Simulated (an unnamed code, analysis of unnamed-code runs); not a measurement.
# Charge state +1 of Al_i (7-fold void) in Al2ZnS4 (Fd-3m), part 2 of 2

Wanted: the geometry of Al_i (7-fold void) at charge +1 in Al2ZnS4 (Fd-3m), and the states that it brings. We take a cell of 56 host atoms with 1 Al put in.

unnamed code; plane-wave PAW DFT, PBEsol; relaxation and single points of a defect supercell at fixed charge in a uniform background.

So far: Set-up; Geometry, PBEsol.

## (2) Geometry, PBEsol (continued)

Level of this step: plane-wave PAW DFT, PBEsol; relaxation of all atoms of a defect supercell at fixed charge in a uniform background; PAW set soft_1 (unnamed code).

The steps of the relaxation:

```
step  energy less that of the first step (eV)  largest force component (eV/Å)
   1                                   0.0000                          4.4695
   2                                  -2.8021                          2.0698
   3                                  -3.6671                          1.0925
   4                                  -3.9719                          0.3899
   5                                  -4.0134                          0.2726
   6                                  -4.0650                          0.0539
   7                                  -4.0672                          0.0213
   8                                  -4.0675                          0.0059
   9                                  -4.0676                          0.0131
  10                                  -4.0679                          0.0473
  11                                  -4.0514                          0.3690
  12                                  -4.0721                          0.0658
  13                                  -4.0730                          0.0835
  14                                  -4.0772                          0.0241
  15                                  -4.0774                          0.0174
  16                                  -4.0774                          0.0055
```

Relaxation step 11 was tried and not accepted.

The atoms that moved most (Å, from the sites as typed, ahead of the random displacement, the mean shift of all atoms taken out):

```
atom      dx      dy      dz  length
Al15   0.433   0.285   0.285   0.592
Al11   0.311  -0.202  -0.202   0.423
Zn17  -0.401  -0.094  -0.094   0.423
 S33  -0.334  -0.026  -0.026   0.337
 S31   0.202  -0.018  -0.018   0.204
Al57   0.063   0.123   0.123   0.186
 S47   0.001  -0.174  -0.013   0.174
 S43   0.001  -0.013  -0.174   0.174
```

The largest force component ends at 0.0055 eV/Å, within the tolerance of 0.01 eV/Å. The energy fell by 4.08 eV, counted from the randomly displaced start.

Neighbours of Al57 at the end:

```
atom  distance (Å)
 S33         2.225
 S43         2.242
 S47         2.242
 S25         2.303
Al15         2.625
Al11         2.733
Zn17         2.880
Zn23         3.623
Zn24         3.623
```

## (3) Levels and charges at this geometry

The relaxed structure is kept and the sampling changed to a 2×2×2 shifted mesh. This run also reports how far each state near the gap is spread, and the spin density at the nuclei.

The sampling is now a 2×2×2 shifted mesh.

Contents of qp1_M2.point/input.yaml:

```yaml
crystal:
  checkpoint: "../qp1_M2.relax_smeared.run"
  host: checkpoint
total_charge: 1
basis:
  ecutwfc: 420
  xc_grid: 2
hamiltonian:
  xc: pbesol
  pseudopotentials: { kind: paw, paw: { folder: soft_1 }, xc_functional: pbe }
kpoints:
  mp_grid: { grid: [2, 2, 2], shift: [0.5, 0.5, 0.5] }
magnetization:
  spin_polarized: true
  initial_magnetization: 2
  spin_locking: { lock_magnetization: hard }
scf:
  occupations: { method: fermi_dirac, width: 0.01 }
  max_iter: 80
output:
  forces: true
  eigenvalues: true
  charged_corrections:
    epsilon: 6.54
    static_epsilon: 11.03
    defect_position: [0.490625, 0.25, 0.25]
  eigenstates: { localisation: true }
  populations: true
  efg: {}
  band_densities: [{ bands: [v1, v1] }, { bands: [c1, c1] }]
  write_density: true
  write_potential: true
  volumetric_format: npy
checkpoint:
  read: "../qp1_M2.relax_smeared.run"
  write: "../qp1_M2.point.run"
  compress: false
  write_wavefunctions: false
  write_every: 100000
```

On the command line:

```bash
dft run input.yaml --threads 4 --pin off --max-ram 7536MiB --backend cpu --events-out ev --progress --plain --runs-dir out
```

Numbers of over 12 decimals in the logs are rounded to 6 here.

What it wrote:

```text
[...]
Warning: at least one further symmetry operation maps every atom of the structure, as the run holds it, onto an atom to within 2.23e-5 (fractional), and is not used: no operation is sought that the atoms, as the run holds them, miss by more than 2.00e-5, [...]
crystal.checkpoint: the structure is that of <dir>, a `relax` run, at its step 16: its result, under pbesol at a charge of 1 e; 57 atoms read, 0 with a starting moment; crystal.structure_sha256 for this input is
[...]
Crystal: 57 atoms, lattice volume = 992.076 Å³
Basis set: ecut = 420 eV, 19381 PW (Γ), exchange–correlation on 144×144×144 points (8 copies of the dense FFT grid, shifted against one another)
Bands: 227, of which v1, the nominal top of the filled ones, is band 169 counted from 1 (168 counted from 0)
Symmetry: 1 space group operations
[...]
k-points: 4 of 8 (time reversal used)
[...]
Stability of the state it starts from, as read at its close in the collinear treatment: not read negative (Ritz values of 1 − χ₀K, real part plus size of imaginary part, from 1.1 to 1.5, by its mixing steps under no symmetry); [...]
Starting moments: Σ|m| = 2 μB on 57 of 57 sites; this step starts from the density that it was given
[...]
iter 1 solved again at ethr=4.82e-5 eV; its pass at ethr=3.10e-3 eV (dr2=1.63e-1 eV) is discarded
[...]
SCF iter   9: F=-63545.285901 eV  HF=-63545.285901 eV  |F-HF|=6.88e-8  |Δ(HF+E_count)|=   5.74e-8  Δρ=1.67e-6 (↑1.61e-6 ↓1.67e-6)  dr2=6.87e-8  dr2_m=1.66e-10  M=2.000 μB ∫|m|=2.037 μB  ethr=2.96e-11  ⟨swp⟩=15.8  Hψ=17127  notcnv=0
SCF 1 converged in 9 iterations: F = -63545.285901 eV  dr2 = 6.87e-8
[...]
SCF converged after 9 iterations
[...]
Magnetization: 2.0000 μB (170.0000 up, 168.0000 down)
Absolute magnetization: 2.0384 μB (∫|ρ↑−ρ↓|, with the PAW one-centre terms)
[...]
Per-site moments (μB) at R_I (Å): [(0.00958805, 0.979198), (0.010690, 0.980921), (0.012100, 0.967080), [... 54 left out ...]
Free energy (F): -63545.285901 eV
[...]
Internal energy: -63545.283144 eV  (E = F + TS)
E sigma→0 (E₀):  -63545.284523 eV
Entropy (-TS):   -0.002757 eV (-0.048 meV/atom)
Fermi energy:    8.885843 (↑ 8.952446, ↓ 7.561273) eV
[...]
--- Forces (eV/Å), atoms counted from 1 ---
  atom   1  Al     0.04668891     0.00912645    -0.09247623
  atom   2  Al     0.03493681     0.07199371    -0.00382208
  [... 8 atoms left out ...]
  atom  11  Al    -0.03122440     0.07906605     0.07884023
  [... 3 atoms left out ...]
  atom  15  Al    -0.14361708    -0.12994058    -0.13018885
  [... 1 atom left out ...]
  atom  17  Zn     0.11905132     0.01771125     0.01808144
  [... 5 atoms left out ...]
  atom  23  Zn    -0.00004387     0.04858044    -0.07278906
  atom  24  Zn     0.00030444    -0.07286744     0.04886211
  atom  25  S     -0.11667522    -0.12539982    -0.12520509
  [... 7 atoms left out ...]
  atom  33  S     -0.13488819     0.11846630     0.11849480
  [... 9 atoms left out ...]
  atom  43  S      0.09284449     0.11825394    -0.19743461
  [... 3 atoms left out ...]
  atom  47  S      0.09249360    -0.19753018     0.11883221
  [... 9 atoms left out ...]
  atom  57  Al     0.21375213     0.16524533     0.16508718
  max |Σ_I F_I| component: 1.18e-5 eV/Å
--- PAW observables at the nuclei: V_zz in 10²¹ V/m², potentials from the cell's mean, atoms counted from 1 ---
  [... 20 lines on atoms farther from the defect left out ...]
  atom  11  Al V_zz =    +0.890817   η = 0.7646   by run symmetry: allowed
            electrostatic potential = -1228.342526 V   contact ρ = 10087.817949 e/Å³   contact ρ_s (e/Å³): all electrons +4.006264, valence +4.059846
  [... 6 lines on atoms farther from the defect left out ...]
  atom  15  Al V_zz =    -1.007069   η = 0.3733   by run symmetry: allowed
[...]
atom  17  Zn V_zz =    -6.051019   η = 0.4772   by run symmetry: allowed
[...]
atom  23  Zn V_zz =    +1.705958   η = 0.3671   by run symmetry: allowed
[...]
atom  24  Zn V_zz =    +1.707241   η = 0.3660   by run symmetry: allowed
[...]
atom  25  S  V_zz =    -4.844175   η = 0.9569   by run symmetry: allowed
[...]
atom  33  S  V_zz =    +4.981007   η = 0.1920   by run symmetry: allowed
[...]
atom  43  S  V_zz =    -5.385074   η = 0.2955   by run symmetry: allowed
[...]
atom  47  S  V_zz =    -5.383755   η = 0.2958   by run symmetry: allowed
[...]
atom  57  Al V_zz =    +1.537822   η = 0.5807   by run symmetry: allowed
[...]
--- Charged-cell corrections in eV (Makov–Payne, q = +1.000 e, ε = 6.540 of the electrons, 11.030 with the ions) ---
[...]
E_corr1          = +0.313185  (monopole, q²α_M/2εL)
  F Makov-Payne    = n/a  (the rows are of the electrons' constant alone; dft place-levels tells what screens the charge)
[...]
--- Band table (eV; the first three rows and the last of 8) ---
[...]
[... further k-points left out ...]
--- Löwdin populations: 57 sites ---
  site symbol       q [e]    m [muB]
     0     Al      2.5576     0.0226
     1     Al      2.5614     0.0242
  [... 8 atoms left out ...]
    10     Al      2.5820     0.2079
  [... 3 atoms left out ...]
    14     Al      2.6099     0.3624
  [... 1 atom left out ...]
    16     Zn     10.6823     0.0210
  [... 5 atoms left out ...]
    22     Zn     10.6806     0.0073
    23     Zn     10.6806     0.0073
    24      S      6.3659     0.0128
  [... 7 atoms left out ...]
    32      S      6.3627     0.0507
  [... 9 atoms left out ...]
    42      S      6.3964     0.1077
  [... 3 atoms left out ...]
    46      S      6.3963     0.1077
  [... 9 atoms left out ...]
    56     Al      2.6639     0.1833
  spilling = 0.010846 (of n_electrons = 338.000000)
--- Band densities, each state counted as filled ---
  window                                       electrons  max residual (eV)  cut levels
  bands: [v1, v1]                    1.000000 + 1.000000             9.6e-5           0
  bands: [c1, c1]                    1.000000 + 1.000000             6.0e-5           0
```

Wall time 2.6 min (4 threads of Arm Neoverse V2, shared host); peak memory 4.5 GiB; 9.8 min of CPU time.

Under PBEsol at a 2×2×2 shifted mesh the largest force component on this structure is 0.21 eV/Å, so it isn't at rest in these settings.

States next to the filling edge at the first k-point, on the run's own zero (eigenstates.tsv). The participation number counts the atoms that a state is spread over, of 57; bands count from 0.

```
spin  band  energy (eV)  occupation  participation  largest share on  share
down   162        5.862        1.00           37.2               S35   0.04
down   163        6.091        1.00           35.7               S40   0.05
down   164        6.100        1.00           31.0               S34   0.08
down   165        6.131        1.00           33.7               S35   0.06
down   166        6.242        1.00           42.1               S50   0.04
down   167        6.257        1.00           42.4               S32   0.04
down   168        8.861        0.00           32.7              Al11   0.10
down   169        8.976        0.00           15.7              Al15   0.20
down   170        9.206        0.00           40.1              Al57   0.05
down   171        9.790        0.00           42.0              Al15   0.05
down   172        9.896        0.00           45.1              Al11   0.05
  up   164        6.084        1.00           30.4               S32   0.08
  up   165        6.118        1.00           33.4               S35   0.06
  up   166        6.229        1.00           41.9               S50   0.04
  up   167        6.237        1.00           42.1               S32   0.03
  up   168        8.398        1.00            9.4              Al15   0.25
  up   169        8.720        1.00           28.9              Al11   0.12
  up   170        9.157        0.00           39.3              Al57   0.06
  up   171        9.633        0.00           47.4              Al11   0.04
  up   172        9.764        0.00           44.2              Al11   0.07
  up   173        9.954        0.00           42.1              Zn17   0.06
  up   174        9.980        0.00           43.4              Al57   0.05
```

Valence electrons by atom (Löwdin), nearest atoms first, with the excess over far atoms of the same element, which can also hold differences between inequivalent host sites (the log counts sites from 0):

```
atom  distance from the centre (Å)  electrons  excess
Al57                          0.19      2.664   0.102
 S25                          2.12      6.366  -0.057
 S43                          2.26      6.396  -0.026
 S47                          2.27      6.396  -0.026
 S33                          2.32      6.363  -0.060
Al11                          2.63      2.582   0.020
Al15                          2.80      2.610   0.048
Zn17                          2.80     10.682  -0.004
```

The largest moments in the atoms' spheres: Al15 0.13, Al11 0.08, S47 0.06, S43 0.06, Al57 0.05, S33 0.03 μB.

Contact couplings A = (2/3) μ0 ge μB gN μN ρs / (2S h), for each element's most abundant magnetic isotope:

```
atom  isotope  distance from the centre (Å)  contact spin density (e/Å³)  A (MHz)
Al15     27Al                          2.80                         5.49    474.5
Al11     27Al                          2.63                         4.01    346.0
 Al9     27Al                          5.43                        0.901     77.9
Al10     27Al                          5.43                        0.901     77.8
Al12     27Al                          5.50                        0.846     73.1
 Al7     27Al                          4.29                        0.641     55.4
 Al3     27Al                          4.28                        0.640     55.3
Al57     27Al                          0.19                        0.631     54.5
 Al5     27Al                          4.13                        0.535     46.2
 Al2     27Al                          4.13                        0.534     46.1
```

Spin density in the ac plane at fractional y = 0.250, through the centre, with atoms of Zn and Al within 0.45 Å of it.

Ten even steps from '0' (-0.01 × 1e-2 e/Å³) to '9' (2.03 × 1e-2 e/Å³), each cell a mean:
```
0000000000000000111110000000
0000000000000000011100000000
0000000000000000000000000000
0000000000000000000000000000
0000000000000000000000000000
0000000000000000000023100000
0000000000000000000012000000
0000000000000000000000000000
0000000000000000111000000000
0000000000000000111000000000
0000000000000000011000000000
0000000000000000000000000000
0000000000000000111000000000
0000000000000002332100000000
0000000000110025664200010000
0000000000232248985200010000
0000000001344225753100000000
0011022001354100111000000000
0012133000355211111100000000
0112211100244223343210000000
0011221100122112232100000000
0011111000010000000000010000
0000000000000000011100000000
0000000000000000112110000000
```
Columns run along a (10.0 Å), rows up along c (10.0 Å). Atoms in or near the plane, at fractional coordinates: Zn at (0.21, 0.24), Zn at (0.75, 0.75), Al at (0.50, 0.26).

Valence density in the ac plane at fractional y = 0.250, through the centre, with atoms of Zn and Al within 0.45 Å of it. It is the smooth field of the valence electrons, not physical close to the nuclei.

Ten steps, logarithmic in the rise over the least value, from '0' (0 e/Å³) to '9' (26 e/Å³), each cell a mean:
```
0000000000000000000000000000
0011110001110000000000000000
0012211011211000000000000000
0011110011211000000112110000
0011100001110000001256411000
0000000000000000001489721000
0001100000100000001378621000
0011110001111000001133210000
0012211011211000000011100000
0011110011111000000000000000
0001100000100000000000000000
0000000000000000000000000000
0000000000000000000000000000
0000000000000000000000011110
0000000000100000111000012210
0000111111111001111000011110
0001244311110000110000001110
0001489621010000110000000000
0001489621111000110000001100
0001244311111111111000011110
0000111101111001111100112210
0000000000000000111100011110
0000000000000000011000001100
0000000000000000000000000000
```
Columns run along a (10.0 Å), rows up along c (10.0 Å). Atoms in or near the plane, at fractional coordinates: Zn at (0.21, 0.24), Zn at (0.75, 0.75), Al at (0.50, 0.26).

Electrostatic potential energy in the ac plane at fractional y = 0.250, through the centre, with atoms of Zn and Al within 0.45 Å of it. With pseudopotentials it is smooth inside the atoms' cores, unlike the true potential.

Ten even steps from '0' (-26 eV) to '9' (11 eV), each cell a mean:
```
9999999999999999999999999999
9998899998889999999999999999
9988889998788999999999999999
9988889988788999999865789999
9998899998889999998300158999
9999999999999999997000028999
9999999999999999997100048999
9988889998889999998632479999
9987789988788999999988899999
9988889998889999999999999999
9999999999999999999999999999
9999999999999999999999999999
9999999999999999999999999999
9999999999999999999999998899
9999999999998888999999988889
9999877889886556789999988889
9998410278864675589999998899
9996000048864896589999999999
9996000048874664689999999999
9998411378887556788999988889
9999877899988888888899987889
9999999999999999988899988889
9999999999999999999999999999
9999999999999999999999999999
```
Columns run along a (10.0 Å; values clipped at the 3rd and 97th percentile), rows up along c (10.0 Å). Atoms in or near the plane, at fractional coordinates: Zn at (0.21, 0.24), Zn at (0.75, 0.75), Al at (0.50, 0.26).

From the caveats of place-levels on the PBEsol run of this state at a 2×2×2 shifted mesh, each cut to its opening words:

- charge +1 (2 μB): it parts from the run at its places by a charge that spreads by about 2.2 Å along one vector (1.7 Å or more is wide), by the spins about the atoms, where the [...]
- charge +1 (2 μB): the host's ions (past the first shell or, of a walk that freed a part, those that it held) aren't shown at rest: they stand up to 0.212 Å off their sites, 3.44 [...]
- charge +1 (2 μB): its displacements don't fall off away from the defect: farther atoms stand 0.083 Å off the host's places
- charge +1 (2 μB): its moments are held at its close (magnetization.spin_locking), by a field of 0.056 eV a Bohr magneton, and its energy and levels are of the state that this [...]

## (4) Results

| Quantity | Value |
| --- | --- |
| charge | +1 |
| total moment | 2.00 μB, locked in the input |
| energy over the lowest state of this charge, uncorrected | 0.78 eV |
| energy gained in the first finished relaxation of this state as set up | 4.08 eV, from the start as set up |
| largest displacement from the places given at the start | 0.59 Å |
| neighbours of Al57 | S 2.23, S 2.24, S 2.24, S 2.30, Al 2.62, Al 2.73 Å |
| correction by place-levels, image charge and alignment (PBEsol) | 0.36 eV |
| states at the filling edge | filled in part |

In words: At charge +1 the cell relaxes by 4.08 eV from its start (a figure that depends in part on that start) in its first finished relaxation; after the last one (PBEsol) atoms stand up to 0.59 Å from the places given at the start. place-levels (PBEsol) holds charge +1 at 0 μB (lowest) and 2 μB (0.83 eV over the lowest), and puts (+2/+1) at 1.27 eV above the valence top, with a gap of 2.37 eV. Another run of this charge, with another spin or start, lies 0.78 eV lower under PBEsol at a 2×2×2 shifted mesh, so this is not the ground state. The energy fell by 4.077 eV from the randomly displaced start; against the sites as typed, Al15 ends farthest off, by 0.59 Å, once the mean shift is taken out. Under PBEsol at a 2×2×2 shifted mesh, some levels at the filling edge are filled in part, under a smearing of 0.01 eV. Limits: PBEsol makes the gap too small and tends to spread out bound carriers; force components of up to 0.21 eV/Å remain in a run at the final settings.

[Logs are printed without paths, hosts, clocks, repeated set-up lines and the standing remarks that a program may print on its own settings, such as how far it seeks lower states.]

[Hosts, paths, dates, database ids (printed as entryN), source tags and the programs' standing remarks are cut or masked in the printed files.]

[A defect's name tells the site on which it was built; relaxed atoms can leave that site.]

[For some hosts the program warned that the k-mesh of the response run may be too coarse for force constants and the static dielectric constant; such warnings are not shown here.]
